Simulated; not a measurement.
# B_i (6-fold void) in B (R-3m), charge 0

How does the lattice of B (R-3m) respond to B_i (6-fold void) at charge 0, and which states lie at the filling edge? The model is a cell of 96 host atoms with 1 B put in.

Calculated with an electronic-structure code; plane-wave PAW DFT, LDA; relaxation and single points of a defect supercell.

Most raw output is cut from this account.

## Step 1: Starting point

The cell holds 97 atoms: 97 B. Its edges and angles: a = 9.976 Å, b = 9.976 Å, c = 9.976 Å, α = 58.1°, β = 58.1°, γ = 58.1°. It derives from B (space group R-3m). Nearest the centre at fractional (0.250, 0.250, 0.250): B97 at 0.00 Å, B10 at 2.10 Å, B12 at 2.10 Å, B11 at 2.10 Å, B9 at 2.10 Å, B7 at 2.10 Å, B8 at 2.10 Å, B53 at 2.56 Å.

Screening for the image-charge correction: ε∞ = (10.08, 10.08, 7.58), ε0 = (10.24, 10.24, 7.62), computed on the host (DFPT, LDA).

The cell's shortest repeat is 9.7 Å.

The total moment is held at 1 μB.

## Step 2: Relaxation, LDA

The atoms start from small random displacements, which break the site symmetry. Forces are taken at the zone centre alone. The electron count is odd, so at least one spin is unpaired; this run locks the moment at 1 μB.

The input, q0_M1.relax/input.yaml:

```yaml
crystal:
  lattice:
    - [4.84088549, 2.79488654, 8.26279512]
    - [-4.84088549, 2.79488654, 8.26279512]
    - [0.0, -5.58977309, 8.26279512]
  atoms:
    - { symbol: B, position: [0.00523546, 0.3271519, 0.00523546] }
    - { symbol: B, position: [0.00523546, 0.00523546, 0.3271519] }
    - { symbol: B, position: [0.3271519, 0.00523546, 0.00523546] }
    - { symbol: B, position: [0.1728481, 0.49476454, 0.49476454] }
    - { symbol: B, position: [0.49476454, 0.1728481, 0.49476454] }
    - { symbol: B, position: [0.49476454, 0.49476454, 0.1728481] }
    - { symbol: B, position: [0.11073985, 0.31499138, 0.11073985] }
    - { symbol: B, position: [0.11073985, 0.11073985, 0.31499138] }
    - { symbol: B, position: [0.31499138, 0.11073985, 0.11073985] }
    - { symbol: B, position: [0.18500862, 0.38926015, 0.38926015] }
    - { symbol: B, position: [0.38926015, 0.18500862, 0.38926015] }
    - { symbol: B, position: [0.38926015, 0.38926015, 0.18500862] }
    - { symbol: B, position: [0.00523546, 0.3271519, 0.50523546] }
[... 1 atom line left out ...]
    - { symbol: B, position: [0.3271519, 0.00523546, 0.50523546] }
    - { symbol: B, position: [0.1728481, 0.49476454, 0.99476454] }
    - { symbol: B, position: [0.49476454, 0.1728481, 0.99476454] }
[... 1 atom line left out ...]
    - { symbol: B, position: [0.11073985, 0.31499138, 0.61073985] }
[... 1 atom line left out ...]
    - { symbol: B, position: [0.31499138, 0.11073985, 0.61073985] }
    - { symbol: B, position: [0.18500862, 0.38926015, 0.88926015] }
    - { symbol: B, position: [0.38926015, 0.18500862, 0.88926015] }
[... 2 atom lines left out ...]
    - { symbol: B, position: [0.00523546, 0.50523546, 0.3271519] }
    - { symbol: B, position: [0.3271519, 0.50523546, 0.00523546] }
    - { symbol: B, position: [0.1728481, 0.99476454, 0.49476454] }
[... 1 atom line left out ...]
    - { symbol: B, position: [0.49476454, 0.99476454, 0.1728481] }
[... 1 atom line left out ...]
    - { symbol: B, position: [0.11073985, 0.61073985, 0.31499138] }
    - { symbol: B, position: [0.31499138, 0.61073985, 0.11073985] }
    - { symbol: B, position: [0.18500862, 0.88926015, 0.38926015] }
[... 1 atom line left out ...]
    - { symbol: B, position: [0.38926015, 0.88926015, 0.18500862] }
[... 10 atom lines left out ...]
    - { symbol: B, position: [0.38926015, 0.68500862, 0.88926015] }
[... 1 atom line left out ...]
    - { symbol: B, position: [0.50523546, 0.3271519, 0.00523546] }
    - { symbol: B, position: [0.50523546, 0.00523546, 0.3271519] }
[... 2 atom lines left out ...]
    - { symbol: B, position: [0.99476454, 0.1728481, 0.49476454] }
    - { symbol: B, position: [0.99476454, 0.49476454, 0.1728481] }
    - { symbol: B, position: [0.61073985, 0.31499138, 0.11073985] }
    - { symbol: B, position: [0.61073985, 0.11073985, 0.31499138] }
[... 2 atom lines left out ...]
    - { symbol: B, position: [0.88926015, 0.18500862, 0.38926015] }
    - { symbol: B, position: [0.88926015, 0.38926015, 0.18500862] }
[... 7 atom lines left out ...]
    - { symbol: B, position: [0.61073985, 0.11073985, 0.81499138] }
[... 16 atom lines left out ...]
    - { symbol: B, position: [0.50523546, 0.8271519, 0.50523546] }
    - { symbol: B, position: [0.50523546, 0.50523546, 0.8271519] }
    - { symbol: B, position: [0.8271519, 0.50523546, 0.50523546] }
    - { symbol: B, position: [0.6728481, 0.99476454, 0.99476454] }
    - { symbol: B, position: [0.99476454, 0.6728481, 0.99476454] }
    - { symbol: B, position: [0.99476454, 0.99476454, 0.6728481] }
[... 6 atom lines left out ...]
    - { symbol: B, position: [0.25, 0.25, 0.25] }
  host:
    repeats: [2, 2, 2]
    atoms:
      - { symbol: B, position: [0.01047092, 0.6543038, 0.01047092] }
      - { symbol: B, position: [0.01047092, 0.01047092, 0.6543038] }
      # ... 10 more atoms of the perfect host
basis:
  ecutwfc: 420
  xc_grid: 2
hamiltonian:
  xc: lda
kpoints:
  mp_grid: { grid: [1, 1, 1] }
magnetization:
  spin_polarized: true
  initial_magnetization: 1
  spin_locking: { lock_magnetization: hard }
scf:
  occupations: { method: fixed }
  max_iter: 60
output:
  forces: true
  charged_corrections:
    epsilon: [10.08, 10.08, 7.58]
    static_epsilon: [10.24, 10.24, 7.62]
    defect_position: [0.25, 0.25, 0.25]
relax:
  f_tol: 0.02
  max_steps: 80
  random_displacement: { seed: 9111 }
checkpoint:
  write: "../q0_M1.relax.run"
  compress: false
  write_wavefunctions: true
  write_every: 100000
```

Run with:

```sh
> dft run input.yaml --threads 4 --pin off --max-ram 6594MiB --backend cpu --events-out ev --progress --plain --runs-dir out
```

Run time: 1.9 min. Hardware: 4 threads of Arm Neoverse V2, shared host; peak memory 1.2 GiB; 7.3 min of CPU time.

Relaxation path:

```tsv
step	energy less that of the first step (eV)	largest force component (eV/Å)
1	0.0000	4.9386
2	-5.3845	2.1044
3	-8.2031	2.0143
4	-8.7843	1.6060
5	-9.3793	1.0840
6	-9.6234	1.4294
7	-9.7604	0.3002
8	-9.3570	0.9708
9	-9.8175	0.1919
10	-9.8211	0.1397
11	-9.8244	0.0404
12	-9.8248	0.0345
13	-9.8251	0.0316
14	-9.8260	0.0446
15	-9.8267	0.0493
16	-9.8273	0.0282
17	-9.8272	0.0599
18	-9.8273	0.0282
19	-9.8272	0.0599
20	-9.8276	0.0190
```

Relaxation steps 8, 17, 19 were tried and not accepted.

The atoms that moved most (Å, from the sites as typed, ahead of the random displacement, the mean shift of all atoms taken out):

```tsv
atom	dx	dy	dz	length
B97	0.171	-0.013	-0.784	0.803
B9	-0.065	0.324	-0.104	0.347
B8	0.023	-0.259	0.200	0.328
B7	0.074	0.245	-0.013	0.256
B23	0.104	0.232	-0.028	0.256
B28	0.038	-0.214	0.063	0.226
B53	-0.027	-0.193	0.060	0.204
B30	-0.200	0.013	-0.023	0.201
```

The largest force component ends at 0.0190 eV/Å, within the tolerance of 0.02 eV/Å. The energy fell by 9.83 eV, counted from the randomly displaced start.

Neighbours of B97 at the end:

```tsv
atom	distance (Å)
B8	1.599
B9	1.602
B7	1.688
B30	2.095
B54	2.521
B17	2.525
B28	2.605
B50	2.660
B36	2.673
B53	2.698
B16	2.705
```

Among the atoms that came to bonding distance: B7–B97 1.69 Å (from 2.10); B8–B97 1.60 Å (from 2.10); B9–B97 1.60 Å (from 2.10).

## Step 3: Single point

The relaxed structure is kept and the sampling changed to a 2×2×2 shifted mesh. This run also reports how far each state near the gap is spread, and the spin density at the nuclei.

The sampling is now a 2×2×2 shifted mesh.

The input, q0_M1.point/input.yaml:

```yaml
crystal:
  checkpoint: "../q0_M1.relax.run"
  host: checkpoint
basis:
  ecutwfc: 420
  xc_grid: 2
hamiltonian:
  xc: lda
kpoints:
  mp_grid: { grid: [2, 2, 2], shift: [0.5, 0.5, 0.5] }
magnetization:
  spin_polarized: true
  initial_magnetization: 1
  spin_locking: { lock_magnetization: hard }
scf:
  occupations: { method: fermi_dirac, width: 0.01 }
  max_iter: 60
output:
  forces: true
  eigenvalues: true
  charged_corrections:
    epsilon: [10.08, 10.08, 7.58]
    static_epsilon: [10.24, 10.24, 7.62]
    defect_position: [0.25, 0.25, 0.25]
  eigenstates: { localisation: true }
  populations: true
  efg: {}
checkpoint:
  write: "../q0_M1.point.run"
  compress: false
  write_wavefunctions: false
  write_every: 100000
```

It took 1.8 min on 4 threads; peak memory 3.7 GiB; 6.8 min of CPU time.

Under LDA at a 2×2×2 shifted mesh the largest force component on this structure is 0.37 eV/Å, so it isn't at rest in these settings.

From eigenstates.tsv, first k-point; energies on the run's zero. The participation number counts the atoms that a state is spread over, of 97; bands count from 0.

```tsv
spin	band	energy (eV)	occupation	participation	largest share on	share
down	139	8.508	1.00	41.7	B66	0.05
down	140	8.556	1.00	38.5	B13	0.06
down	141	8.579	1.00	43.0	B29	0.04
down	142	8.820	1.00	35.8	B8	0.07
down	143	8.944	1.00	46.4	B8	0.07
down	144	9.185	1.00	58.0	B20	0.03
down	145	10.259	0.00	18.3	B97	0.22
down	146	10.711	0.00	43.8	B97	0.07
down	147	10.956	0.00	87.8	B67	0.02
down	148	11.041	0.00	68.2	B82	0.03
down	149	11.066	0.00	80.9	B12	0.03
up	140	8.539	1.00	44.7	B13	0.05
up	141	8.564	1.00	46.8	B15	0.04
up	142	8.762	1.00	30.4	B97	0.08
up	143	8.910	1.00	59.6	B8	0.04
up	144	9.176	1.00	56.0	B20	0.03
up	145	9.742	1.00	8.6	B97	0.33
up	146	10.650	0.00	38.2	B97	0.09
up	147	10.943	0.00	87.6	B67	0.02
up	148	11.021	0.00	67.9	B82	0.03
up	149	11.052	0.00	81.7	B12	0.03
up	150	11.151	0.00	79.1	B46	0.03
```

Under LDA at the first k-point of a 2×2×2 shifted mesh, the highest filled state is spin up, spread over 9 of 97 atoms, and the lowest empty one, 0.52 eV above it, is spin down, spread over 18 of 97 atoms.

Valence electrons by atom (Löwdin), nearest atoms first, with the excess over far atoms of the same element, which can also hold differences between inequivalent host sites (the log counts sites from 0):

```tsv
atom	distance from the centre (Å)	electrons	excess
B97	0.81	2.927	-0.056
B12	2.08	2.894	-0.089
B8	2.10	3.076	0.092
B10	2.11	2.955	-0.029
B11	2.12	2.949	-0.035
B7	2.16	2.961	-0.023
B9	2.27	2.974	-0.010
B30	2.38	3.004	0.020
```

The largest moments in the atoms' spheres: B97 0.18, B10 0.01, B11 0.01, B81 0.01, B1 0.01, B9 0.01 μB.

Isotropic hyperfine couplings from the contact spin densities (Fermi contact term with core polarisation, no dipolar part), the largest:

```tsv
atom	isotope	distance from the centre (Å)	contact spin density (e/Å³)	A (MHz)
B97	11B	0.81	1.94	413.2
B9	11B	2.27	0.0978	20.8
B11	11B	2.12	0.0764	16.2
B50	11B	2.47	0.0750	15.9
B10	11B	2.11	0.0742	15.8
B54	11B	2.46	0.0620	13.2
B16	11B	2.68	0.0467	9.9
B26	11B	2.50	0.0429	9.1
B17	11B	2.72	0.0426	9.1
B27	11B	2.61	0.0357	7.6
```

## Step 4: A variation

The first relaxation is repeated from another random start, with a change in its input.

The input, q0_M1.try0/input.yaml:

```yaml
crystal:
  lattice:
    - [4.84088549, 2.79488654, 8.26279512]
    - [-4.84088549, 2.79488654, 8.26279512]
    - [0.0, -5.58977309, 8.26279512]
  atoms:
    - { symbol: B, position: [0.00523546, 0.3271519, 0.00523546] }
    - { symbol: B, position: [0.00523546, 0.00523546, 0.3271519] }
[... 4 atom lines left out ...]
    - { symbol: B, position: [0.11073985, 0.31499138, 0.11073985] }
    - { symbol: B, position: [0.11073985, 0.11073985, 0.31499138] }
    - { symbol: B, position: [0.31499138, 0.11073985, 0.11073985] }
    - { symbol: B, position: [0.18500862, 0.38926015, 0.38926015] }
    - { symbol: B, position: [0.38926015, 0.18500862, 0.38926015] }
    - { symbol: B, position: [0.38926015, 0.38926015, 0.18500862] }
[... 13 atom lines left out ...]
    - { symbol: B, position: [0.00523546, 0.50523546, 0.3271519] }
    - { symbol: B, position: [0.3271519, 0.50523546, 0.00523546] }
[... 2 atom lines left out ...]
    - { symbol: B, position: [0.49476454, 0.99476454, 0.1728481] }
[... 18 atom lines left out ...]
    - { symbol: B, position: [0.50523546, 0.3271519, 0.00523546] }
[... 3 atom lines left out ...]
    - { symbol: B, position: [0.99476454, 0.1728481, 0.49476454] }
[... 43 atom lines left out ...]
    - { symbol: B, position: [0.25, 0.25, 0.25] }
  host:
    repeats: [2, 2, 2]
    atoms:
      - { symbol: B, position: [0.01047092, 0.6543038, 0.01047092] }
      - { symbol: B, position: [0.01047092, 0.01047092, 0.6543038] }
      # ... 10 more atoms of the perfect host
basis:
  ecutwfc: 420
  xc_grid: 2
hamiltonian:
  xc: lda
kpoints:
  mp_grid: { grid: [1, 1, 1] }
magnetization:
  spin_polarized: true
  initial_magnetization: 1
  spin_locking: { lock_magnetization: hard }
scf:
  occupations: { method: fixed }
  max_iter: 60
output:
  forces: true
  charged_corrections:
    epsilon: [10.08, 10.08, 7.58]
    static_epsilon: [10.24, 10.24, 7.62]
    defect_position: [0.25, 0.25, 0.25]
relax:
  f_tol: 0.02
  max_steps: 40
  random_displacement: { seed: 9209, amplitude: 0.3 }
```

Wall time 88 s (4 threads); peak memory 1.1 GiB.

The change under test: another random start. Keys that steer the run, such as step limits, occupations and the start, can differ too, as the input shows.

Step by step:

```tsv
step	energy less that of the first step (eV)	largest force component (eV/Å)
1	0.0000	25.4957
2	-56.6442	9.7153
3	-90.4938	3.9036
4	-96.4035	1.0800
5	-97.4136	1.4398
6	-98.1821	1.5321
7	-98.6420	0.4922
8	-98.7532	0.2852
9	-98.7856	0.2332
10	-98.7945	0.0969
11	-98.7979	0.0405
12	-98.7987	0.0394
13	-98.7991	0.0328
14	-98.7995	0.0173
15	-98.7995	0.0173
```

The atoms that moved most (Å, from the sites as typed, ahead of the random displacement, the mean shift of all atoms taken out):

```tsv
atom	dx	dy	dz	length
B97	0.098	-0.150	-0.783	0.803
B8	-0.315	-0.106	-0.109	0.350
B9	0.235	0.108	0.203	0.329
B59	-0.150	-0.209	-0.030	0.258
B7	-0.174	-0.188	-0.012	0.256
B30	0.205	0.074	0.064	0.227
B28	-0.112	0.171	-0.025	0.206
B17	0.154	0.120	0.061	0.204
```

With the change (another random start) the relaxation ends 0.000 eV above the first, level with it.

From the caveats of place-levels on the LDA run of this state at a 2×2×2 shifted mesh, each cut to its opening words:

- charge 0 (1 μB): its sublattices stand up to 0.0126 Å off the host's, which by the two runs' forces adds about -0.11 eV to its energy against the host's, and moves the band [...]
- charge 0 (1 μB): its displacements don't fall off away from the defect: farther atoms stand 0.051 Å off the host's places
- charge 0 (1 μB): it set out from the moments of a save, which an earlier run chose

The relaxation ends 1019 meV an atom lower than the displaced start, with a largest force component of 0.017 eV/Å.

## Step 5: What came out

| Item | Value |
| --- | --- |
| charge | 0 |
| total moment | 1.00 μB, locked in the input |
| energy gained in the first finished relaxation of this state as set up | 9.83 eV, from the start as set up |
| largest displacement from the places given at the start | 0.80 Å |
| neighbours of B97 | B 1.60, B 1.60, B 1.69, B 2.09, B 2.52, B 2.52 Å |
| highest filled state at the first k-point | spin up, spread over 9 of 97 atoms |
| lowest empty state at the first k-point | 0.52 eV above it, spin down, spread over 18 of 97 atoms |

In words: At charge 0 the cell relaxes by 9.83 eV from its start (a figure that depends in part on that start) in its first finished relaxation; after the last one (LDA) atoms stand up to 0.80 Å from the places given at the start; at the first k-point the highest filled state is spread over 9 of 97 atoms and the lowest empty one lies 0.52 eV above it. place-levels (LDA) holds charge 0 at 1 μB. The energy fell by 9.828 eV from the randomly displaced start; against the sites as typed, B97 ends farthest off, by 0.80 Å, once the mean shift is taken out. B97 ends 0.81 Å from where it was put, so the defect's name tells the start alone. With the change (another random start) the relaxation ends 0.000 eV above the first, level with it. What this leaves open: LDA makes the gap too small and tends to spread out bound carriers; force components of up to 0.37 eV/Å remain in a run at the final settings.

[Logs are printed without paths, hosts, clocks, repeated set-up lines and the standing remarks that a program may print on its own settings, such as how far it seeks lower states.]

[Hosts, paths, dates, database ids (printed as entryN), source tags and the programs' standing remarks are cut or masked in the printed files.]

[A defect's name tells the site on which it was built; relaxed atoms can leave that site.]

[For some hosts the program warned that the k-mesh of the response run may be too coarse for force constants and the static dielectric constant; such warnings are not shown here.]
